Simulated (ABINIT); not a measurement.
An input for ABINIT 10.8.3 (InS (Pnnm)):

```
acell 3*1.0 Angstrom
rprim 
  4.443000000000 0.000000000000 0.000000000000
  0.000000000000 10.642000000000 0.000000000000
  0.000000000000 0.000000000000 3.940000000000
ntypat 2
znucl 49 16
natom 8
typat 1 1 1 1 2 2 2 2
xred 
  0.125000000000 0.121000000000 0.000000000000
  0.875000000000 0.879000000000 0.000000000000
  0.625000000000 0.379000000000 0.500000000000
  0.375000000000 0.621000000000 0.500000000000
  0.995000000000 0.355000000000 0.000000000000
  0.005000000000 0.645000000000 0.000000000000
  0.495000000000 0.145000000000 0.500000000000
  0.505000000000 0.855000000000 0.500000000000
pp_dirpath "pseudos"
pseudos "In.upf, S.upf"
ecut 33
ngkpt 2 1 2
nshiftk 1
shiftk 0 0 0
kptopt 1
chksymbreak 0
istwfk *1
occopt 1
irdwfk 1
optdriver 3
nband 116
ecuteps 3.2
inclvkb 2
awtr 1
symchi 1
indata_prefix "in"
outdata_prefix "out"
tmpdata_prefix "tmp"
```

The database entry behind the starting cell differs from later determinations by our own check (old, unrefined inner coordinates), so it need not match the best structure at ambient conditions.

```sh
OMP_NUM_THREADS=1 mpirun -n 8 abinit run.abi > log
```

Q: How long will it take on 8 MPI ranks of Intel Xeon Platinum 8259CL at 2.50GHz (Skylake/Cascade Lake), shared host, and how much memory?

It took 50 s; on shared hardware allow 25 s to 100 s. Peak host memory was 4.8 GiB.

[Paths, hosts, dates, memory and timing lines, banners, echoed tables and standing remarks are left out of the program output.]

[Logs are printed without paths, hosts, clocks, repeated set-up lines and the standing remarks that a program may print on its own settings, such as how far it seeks lower states.]

[Runs of the session that timed out or met a known fault of the program may be left out.]

[Hosts, paths, dates, database ids (printed as entryN), source tags and the programs' standing remarks are cut or masked in the printed files.]

[G0W0 gaps are taken among the corrected bands and points alone; a level outside them can change the order at an edge.]

[Where the unnamed code stands beside ABINIT at settings called matched, ABINIT's density can come from a denser mesh and the files from another edition; pairs whose starting gaps differed by over 0.03 eV were left out, so agreement reads better than it is.]
